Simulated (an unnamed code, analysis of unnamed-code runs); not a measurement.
## Be_Al in AlP (F-43m), charge −1

One charge state (−1) of a substitutional impurity in AlP (F-43m), run in a cell of 64 host atoms with 1 Al taken out and 1 Be put in.

Calculated with the unnamed code; plane-wave PAW DFT, PBE; relaxation and single points of a defect supercell at fixed charge in a uniform background.

## 1. Starting point

The cell holds 64 atoms: 31 Al, 32 P and 1 Be. Its edges and angles: a = 11.014 Å, b = 11.014 Å, c = 11.014 Å, α = 90.0°, β = 90.0°, γ = 90.0°. It derives from AlP (space group F-43m). Nearest the centre at fractional (0.500, 0.500, 0.500): Be57 at 0.00 Å, P8 at 2.38 Å, P46 at 2.38 Å, P31 at 2.38 Å, P53 at 2.38 Å, Al27 at 3.89 Å, Al19 at 3.89 Å, Al12 at 3.89 Å. The cell carries charge −1.

The host's dielectric constants go in as inputs: 8.12 for the electrons alone, 10.38 with the ions, from a response run on this crystal (DFPT, PBE) at that run's own cell.

The cell's shortest repeat is 11.0 Å.

## 2. Geometry, PBE

Each atom starts 0.05 Å or so off its site in a random direction: a symmetric start keeps its symmetry, and would miss off-centre moves and Jahn–Teller distortions. Forces are taken at the zone centre alone. The cell holds 1 electron more than the neutral one, with a uniform background that keeps it neutral on the whole.

File qm1.relax_smeared/input.yaml:

```yaml
crystal:
  lattice:
    - [11.01445076, 0.0, 0.0]
    - [0.0, 0.0, -11.01445076]
    - [0.0, 11.01445076, 0.0]
  atoms:
    - { symbol: Al, position: [0.0, 0.0, 0.0] }
    - { symbol: Al, position: [0.0, 0.25, 0.25] }
    - { symbol: Al, position: [0.25, 0.0, 0.25] }
    - { symbol: Al, position: [0.25, 0.25, 0.0] }
    - { symbol: P, position: [0.125, 0.125, 0.375] }
    - { symbol: P, position: [0.125, 0.375, 0.125] }
    - { symbol: P, position: [0.375, 0.125, 0.125] }
    - { symbol: P, position: [0.375, 0.375, 0.375] }
    - { symbol: Al, position: [0.0, 0.0, 0.5] }
    - { symbol: Al, position: [0.0, 0.25, 0.75] }
    - { symbol: Al, position: [0.25, 0.0, 0.75] }
    - { symbol: Al, position: [0.25, 0.25, 0.5] }
    - { symbol: P, position: [0.125, 0.125, 0.875] }
    - { symbol: P, position: [0.125, 0.375, 0.625] }
    - { symbol: P, position: [0.375, 0.125, 0.625] }
    - { symbol: P, position: [0.375, 0.375, 0.875] }
    - { symbol: Al, position: [0.0, 0.5, 0.0] }
    - { symbol: Al, position: [0.0, 0.75, 0.25] }
    - { symbol: Al, position: [0.25, 0.5, 0.25] }
    - { symbol: Al, position: [0.25, 0.75, 0.0] }
    - { symbol: P, position: [0.125, 0.625, 0.375] }
    - { symbol: P, position: [0.125, 0.875, 0.125] }
    - { symbol: P, position: [0.375, 0.625, 0.125] }
    - { symbol: P, position: [0.375, 0.875, 0.375] }
    - { symbol: Al, position: [0.0, 0.5, 0.5] }
    - { symbol: Al, position: [0.0, 0.75, 0.75] }
    - { symbol: Al, position: [0.25, 0.5, 0.75] }
    - { symbol: Al, position: [0.25, 0.75, 0.5] }
    - { symbol: P, position: [0.125, 0.625, 0.875] }
    - { symbol: P, position: [0.125, 0.875, 0.625] }
    - { symbol: P, position: [0.375, 0.625, 0.625] }
    - { symbol: P, position: [0.375, 0.875, 0.875] }
    - { symbol: Al, position: [0.5, 0.0, 0.0] }
    - { symbol: Al, position: [0.5, 0.25, 0.25] }
    - { symbol: Al, position: [0.75, 0.0, 0.25] }
    - { symbol: Al, position: [0.75, 0.25, 0.0] }
    - { symbol: P, position: [0.625, 0.125, 0.375] }
    - { symbol: P, position: [0.625, 0.375, 0.125] }
    - { symbol: P, position: [0.875, 0.125, 0.125] }
    - { symbol: P, position: [0.875, 0.375, 0.375] }
    - { symbol: Al, position: [0.5, 0.0, 0.5] }
    - { symbol: Al, position: [0.5, 0.25, 0.75] }
    - { symbol: Al, position: [0.75, 0.0, 0.75] }
    - { symbol: Al, position: [0.75, 0.25, 0.5] }
    - { symbol: P, position: [0.625, 0.125, 0.875] }
    - { symbol: P, position: [0.625, 0.375, 0.625] }
    - { symbol: P, position: [0.875, 0.125, 0.625] }
    - { symbol: P, position: [0.875, 0.375, 0.875] }
    - { symbol: Al, position: [0.5, 0.5, 0.0] }
    - { symbol: Al, position: [0.5, 0.75, 0.25] }
    - { symbol: Al, position: [0.75, 0.5, 0.25] }
    - { symbol: Al, position: [0.75, 0.75, 0.0] }
    - { symbol: P, position: [0.625, 0.625, 0.375] }
    - { symbol: P, position: [0.625, 0.875, 0.125] }
    - { symbol: P, position: [0.875, 0.625, 0.125] }
    - { symbol: P, position: [0.875, 0.875, 0.375] }
    - { symbol: Be, position: [0.5, 0.5, 0.5] }
    - { symbol: Al, position: [0.5, 0.75, 0.75] }
    - { symbol: Al, position: [0.75, 0.5, 0.75] }
    - { symbol: Al, position: [0.75, 0.75, 0.5] }
    - { symbol: P, position: [0.625, 0.625, 0.875] }
    - { symbol: P, position: [0.625, 0.875, 0.625] }
    - { symbol: P, position: [0.875, 0.625, 0.625] }
    - { symbol: P, position: [0.875, 0.875, 0.875] }
  host:
    repeats: [2, 2, 2]
    atoms:
      - { symbol: Al, position: [0.0, 0.0, 0.0] }
      - { symbol: Al, position: [0.0, 0.5, 0.5] }
      # ... 6 more atoms of the perfect host
total_charge: -1
basis:
  ecutwfc: 420
  xc_grid: 2
hamiltonian:
  xc: pbe
kpoints:
  mp_grid: { grid: [1, 1, 1] }
scf:
  occupations: { method: fermi_dirac, width: 0.01 }
  max_iter: 80
output:
  forces: true
  charged_corrections:
    epsilon: 8.12
    static_epsilon: 10.38
    defect_position: [0.5, 0.5, 0.5]
relax:
  f_tol: 0.01
  max_steps: 80
  random_displacement: { amplitude: 0.05, seed: 7096 }
checkpoint:
  write: "../qm1.relax_smeared.run"
  compress: false
  write_wavefunctions: true
  write_every: 100000
```

Run with:

```sh
$ dft run input.yaml --threads 4 --pin off --max-ram 8478MiB --backend cpu --events-out ev --progress --plain --runs-dir out
```

Numbers of over 12 decimals in the logs are rounded to 6 here.

Log:

```text
[... repeated set-up lines and file paths are left out, and long positions are rounded to six places ...]
Engine: dft, x86_64-unknown-linux-gnu
Pseudopotentials: kind: paw
Pseudopotential: Al, paw, valence charge 3, recommended cutoff 420 eV (normal), Al.paw
Pseudopotential: P, paw, valence charge 5, recommended cutoff 420 eV (normal), P.paw
Pseudopotential: Be, paw, valence charge 2, recommended cutoff 420 eV (normal), Be.paw
Functional definition: PBE
  parameter kappa = 0.804
  parameter beta = 0.066725
  exchange = pbe_x(kappa = kappa, mu = beta*pi^2/3)
  correlation = pbe_c(beta = beta)
Crystal: 64 atoms, lattice volume = 1336.253 Å³
Basis set: ecut = 420 eV, 26001 PW (Γ), exchange–correlation on 150×150×150 points (8 copies of the dense FFT grid, shifted against one another)
Bands: 192, of which v1, the nominal top of the filled ones, is band 128 counted from 1 (127 counted from 0)
Symmetry: 1 space group operations
k-points: 1
Non-local potential: Al, projectors of the file, l = 0: 2, l = 1: 2, l = 2: 1
Non-local potential: P, projectors of the file, l = 0: 2, l = 1: 2, l = 2: 2
Non-local potential: Be, projectors of the file, l = 0: 2, l = 1: 2, l = 2: 1
PAW form: soft (Blöchl's): semilocal exchange-correlation on the pseudo side does not see the compensation charge
PAW one-centre angular grid: Al, 110 points (default); XC on 64 Gauss nodes
PAW one-centre angular grid: P, 110 points (default); XC on 64 Gauss nodes
PAW one-centre angular grid: Be, 110 points (default); XC on 64 Gauss nodes
Initial density: superposition of atomic densities (neutral atoms scaled as one to the charged cell's electrons: chi_scale 0, normalization atom), corrected by the library's trained network
Initial wavefunctions: pseudopotential atomic-orbital guess
Functional: x = pbe(κ = 0.804, μ = 0.219515), c = pbe(β = 0.066725)
SCF iter   1: F=—  HF=-40966.599453 eV  |F-HF|=—  |Δ(HF+E_count)|=         —  Δρ=7.99e-4  dr2=3.19e-2  ethr=1.77e-3  ⟨swp⟩=8.0  Hψ=1040  notcnv=0  defer=41
preconditioner: auto → Resta (q_TF=auto, 2.071 Å⁻¹)  ε∞=4.7  [insulator: Δε(μ)=1.456 eV  Ē_g=8.415 eV  σ=0.010 eV  W_gap=1.00  n_scr=202 (ndim 8)  ℏωp=16.3 eV  f_vac=0.000  D(μ)=0.00/eV (n_scr^D=0)  ε∞_Penn≈4.7]
SCF iter   2: F=—  HF=-40966.593078 eV  |F-HF|=—  |Δ(HF+E_count)|=   6.38e-3  Δρ=4.10e-4  dr2=3.27e-3  ethr=1.24e-5  ⟨swp⟩=3.0  Hψ=361  notcnv=0  defer=58
SCF iter   3: F=—  HF=-40966.593476 eV  |F-HF|=—  |Δ(HF+E_count)|=   3.98e-4  Δρ=1.43e-4  dr2=4.65e-4  ethr=1.28e-6  ⟨swp⟩=2.0  Hψ=206  notcnv=0  defer=58
SCF iter   4: F=—  HF=-40966.593040 eV  |F-HF|=—  |Δ(HF+E_count)|=   4.36e-4  Δρ=4.06e-5  dr2=3.45e-5  ethr=1.82e-7  ⟨swp⟩=2.0  Hψ=240  notcnv=0  defer=58
iter 5 did not close the SCF: its close was put off for the readings that it lacked (scf_convergence_deferred on its scf_iter line)
SCF iter   5: F=-40966.593066 eV  HF=-40966.593065 eV  |F-HF|=8.89e-7  |Δ(HF+E_count)|=   2.52e-5  Δρ=9.96e-6  dr2=2.42e-6  ethr=1.35e-8  ⟨swp⟩=2.0  Hψ=262  notcnv=0  defer=58
SCF iter   6: F=-40966.593067 eV  HF=-40966.593067 eV  |F-HF|=2.00e-8  |Δ(HF+E_count)|=   1.70e-6  Δρ=2.81e-6  dr2=2.54e-7  ethr=9.43e-10  ⟨swp⟩=3.0  Hψ=605  notcnv=0
SCF 1 converged in 6 iterations: F = -40966.593067 eV  dr2 = 2.54e-7
  greatest PAW one-centre occupation: 0.778 electrons in one spin orbital (limit 2), on the P atom at site 29 (counted from 0), in its partial waves of l = 0
relax step   1: F+E_penalty+E_count = -40966.59306713 eV  Δ(F+E_penalty+E_count) = +0.000e0 eV  max|allowed force component| = 1.245e0 eV/Å  Δτ_max = 0.0000 Å  (6 SCF iters, dr2 threshold 2.50e-6 eV, accepted)
[... the SCF cycles and remarks between the steps are left out from here to the last step ...]
relax step   2: F+E_penalty+E_count = -40967.74896952 eV  Δ(F+E_penalty+E_count) = -1.156e0 eV  max|allowed force component| = 3.303e-1 eV/Å  Δτ_max = 0.1936 Å  (5 SCF iters, dr2 threshold 9.69e-5 eV, accepted)
relax step   3: F+E_penalty+E_count = -40967.85335237 eV  Δ(F+E_penalty+E_count) = -1.044e-1 eV  max|allowed force component| = 3.379e-2 eV/Å  Δτ_max = 0.0445 Å  (5 SCF iters, dr2 threshold 6.82e-6 eV, accepted)
SCF iter   1: F=—  HF=-40967.855200 eV  |F-HF|=—  |Δ(HF+E_count)|=         —  Δρ=2.70e-4  dr2=1.11e-3  ethr=5.67e-6  ⟨swp⟩=6.0  Hψ=545  notcnv=0  defer=58
SCF iter   2: F=—  HF=-40967.855045 eV  |F-HF|=—  |Δ(HF+E_count)|=   1.55e-4  Δρ=1.50e-4  dr2=2.83e-4  ethr=4.35e-7  ⟨swp⟩=2.0  Hψ=293  notcnv=0  defer=58
SCF iter   3: F=—  HF=-40967.855024 eV  |F-HF|=—  |Δ(HF+E_count)|=   2.04e-5  Δρ=2.19e-5  dr2=6.83e-6  ethr=1.11e-7  ⟨swp⟩=3.0  Hψ=219  notcnv=0  defer=58
SCF iter   4: F=—  HF=-40967.854933 eV  |F-HF|=—  |Δ(HF+E_count)|=   9.15e-5  Δρ=5.34e-6  dr2=6.21e-7  ethr=2.67e-9  ⟨swp⟩=2.0  Hψ=262  notcnv=0  defer=58
SCF iter   5: F=-40967.854933 eV  HF=-40967.854933 eV  |F-HF|=9.04e-9  |Δ(HF+E_count)|=   9.00e-8  Δρ=1.54e-6  dr2=5.51e-8  ethr=3.91e-11  ⟨swp⟩=5.0  Hψ=630  notcnv=0
SCF 4 converged in 5 iterations: F = -40967.854933 eV  dr2 = 5.51e-8
relax step   4: F+E_penalty+E_count = -40967.85493287 eV  Δ(F+E_penalty+E_count) = -1.580e-3 eV  max|allowed force component| = 1.501e-3 eV/Å  Δτ_max = 0.0082 Å  (5 SCF iters, accepted)
NSCF: frozen V_eff on 1 k-points
the band table was solved once a step of the walk had ended and its energy, with any forces and stress, was formed, with the checks that follow a solve (1197 applications of the Hamiltonian). They found nothing against the state; [...]
SCF converged after 5 iterations
Free energy (F): -40967.854933 eV
Harris-Foulkes:  -40967.854933 eV  (|F-HF|=9.04e-9)
Internal energy: -40967.854933 eV  (E = F + TS)
E sigma→0 (E₀):  -40967.854933 eV
Fermi energy:    5.606847 eV
--- Per-component energies (eV) ---
  E_band       = 109.658773
  E_kinetic    = 2993.300344
  E_local      = -2711.663283  (includes V_loc(G=0)·N_el)
  E_nonlocal   = 1414.677305
  E_hartree    = 822.844802
  E_xc         = -3228.891282
  E_vxc        = -2873.216269  (∫ρ·V_xc dr)
  E_paw        = -32770.793550  (= ΣΔE_a)
  E_vpaw       = -359.129837  (= ΣTr[D̂ρ^β])
  E_aug_tail   = 0.000029  (compensation charges beyond the density's cutoff)
  E_ewald      = -7487.329299
  E_smearing   = -0.000000  (= −TS)
  E_closure    = -0.000000  (closes the sum)
  E_deformation_potential = -11.717446  (in the stress; not in F)
  Σ components = -40967.854933   (vs F -40967.854933, Δ=0.00e0)
--- Forces (eV/Å), atoms counted from 1 ---
  atom   1  Al    -0.00026850    -0.00002836    -0.00064596
  atom   2  Al    -0.00109372    -0.00042038    -0.00060706
  [... 5 atoms left out ...]
  atom   8  P      0.00115259     0.00087310    -0.00090433
  [... 3 atoms left out ...]
  atom  12  Al    -0.00043046     0.00098112     0.00068498
  [... 6 atoms left out ...]
  atom  19  Al    -0.00047145    -0.00096111    -0.00057595
  [... 7 atoms left out ...]
  atom  27  Al    -0.00097380     0.00037621     0.00076553
  [... 3 atoms left out ...]
  atom  31  P      0.00112429    -0.00088002     0.00112857
  [... 10 atoms left out ...]
  atom  42  Al    -0.00065960     0.00078989     0.00018781
  [... 1 atom left out ...]
  atom  44  Al     0.00068559    -0.00084061     0.00047812
  [... 1 atom left out ...]
  atom  46  P     -0.00132915    -0.00064001    -0.00112144
  [... 6 atoms left out ...]
  atom  53  P     -0.00094655     0.00081602     0.00101541
  [... 3 atoms left out ...]
  atom  57  Be    -0.00012084    -0.00002619    -0.00015443
  [... 7 atoms left out ...]
  max |Σ_I F_I| component: 1.08e-5 eV/Å
--- Charged-cell corrections in eV (Makov–Payne, q = -1.000 e, ε = 10.380) ---
  F (periodic)     = -40967.854933  (uncorrected; the corrections below are reported, never added to it)
  E_corr1          = +0.178676  (monopole, q²α_M/2εL)
  F Makov-Payne    = -40967.676257  (F + E_corr1; no measured alignment; for a localised charge, not one spread in a band: unchecked)
  no potential alignment in this run, which stands beside a crystal: run the host's input off dft write-host-input, and read the two finished runs by dft place-levels (neither reads a slab, a wire or a sheet, whose cell leaves a vacuum)
--- Band table (eV) ---
  k-point 0: bands = ["-6.5654", "-5.7302", "-5.7301", "-5.7106", [... 184 left out ...] "10.7093", "10.7885", "10.7886", "10.7886"]
--- Relaxed structure (4 steps of the walk, 4 accepted, 0 SCFs on fresh bases) ---
  F+E_penalty+E_count = -40967.85493287 eV   max|allowed force component| = 1.501e-3 eV/Å
  atoms:
    - { symbol: Al, position: [0.000303, 0.000516, -0.000246] }
    - { symbol: Al, position: [0.000371, 0.250961, 0.250229] }
    [... 5 atoms left out ...]
    - { symbol: P, position: [0.382853, 0.383095, 0.382311] }
    [... 3 atoms left out ...]
    - { symbol: Al, position: [0.254022, 0.254249, 0.497689] }
    [... 6 atoms left out ...]
    - { symbol: Al, position: [0.254015, 0.498469, 0.253467] }
    [... 7 atoms left out ...]
    - { symbol: Al, position: [0.254023, 0.502605, 0.746066] }
    [... 3 atoms left out ...]
    - { symbol: P, position: [0.382849, 0.617989, 0.617216] }
    [... 10 atoms left out ...]
    - { symbol: Al, position: [0.502377, 0.254245, 0.746040] }
    [... 1 atom left out ...]
    - { symbol: Al, position: [0.746602, 0.254248, 0.501841] }
    [... 1 atom left out ...]
    - { symbol: P, position: [0.617759, 0.383091, 0.617206] }
    [... 6 atoms left out ...]
    - { symbol: P, position: [0.617739, 0.617987, 0.382316] }
    [... 3 atoms left out ...]
    - { symbol: Be, position: [0.500301, 0.500537, 0.499767] }
    [... 7 atoms left out ...]
```

It took 15 s on 4 threads of Intel Xeon Platinum 8488C (Sapphire Rapids), shared host; peak memory 1.2 GiB.

Relaxation path:

```
step  energy less that of the first step (eV)  largest force component (eV/Å)
   1                                   0.0000                          1.2454
   2                                  -1.1559                          0.3303
   3                                  -1.2603                          0.0338
   4                                  -1.2619                          0.0015
```

The atoms that moved most (Å, from the sites as typed, ahead of the random displacement, the mean shift of all atoms taken out):

```
atom      dx      dy      dz  length
 P53  -0.083   0.083   0.083   0.144
  P8   0.083   0.083  -0.083   0.144
 P46  -0.083  -0.083  -0.083   0.144
 P31   0.083  -0.083   0.083   0.144
Al51  -0.041   0.041  -0.023   0.062
Al34  -0.023   0.041  -0.041   0.062
Al12   0.041  -0.023  -0.041   0.062
Al42   0.023  -0.041  -0.041   0.062
```

The largest force component ends at 0.0015 eV/Å, within the tolerance of 0.01 eV/Å. The energy fell by 1.26 eV, counted from the randomly displaced start.

Neighbours of Be57 at the end:

```
atom  distance (Å)
 P53         2.241
 P46         2.241
  P8         2.241
 P31         2.241
Al51         3.836
Al58         3.836
Al59         3.836
Al42         3.836
Al12         3.836
Al50         3.836
Al34         3.836
Al27         3.836
Al19         3.837
Al44         3.837
Al28         3.837
Al60         3.837
```

(Continued in part 2 of 2.)

[Logs are printed without paths, hosts, clocks, repeated set-up lines and the standing remarks that a program may print on its own settings, such as how far it seeks lower states.]

[Hosts, paths, dates, database ids (printed as entryN), source tags and the programs' standing remarks are cut or masked in the printed files.]

[A defect's name tells the site on which it was built; relaxed atoms can leave that site.]

[For some hosts the program warned that the k-mesh of the response run may be too coarse for force constants and the static dielectric constant; such warnings are not shown here.]
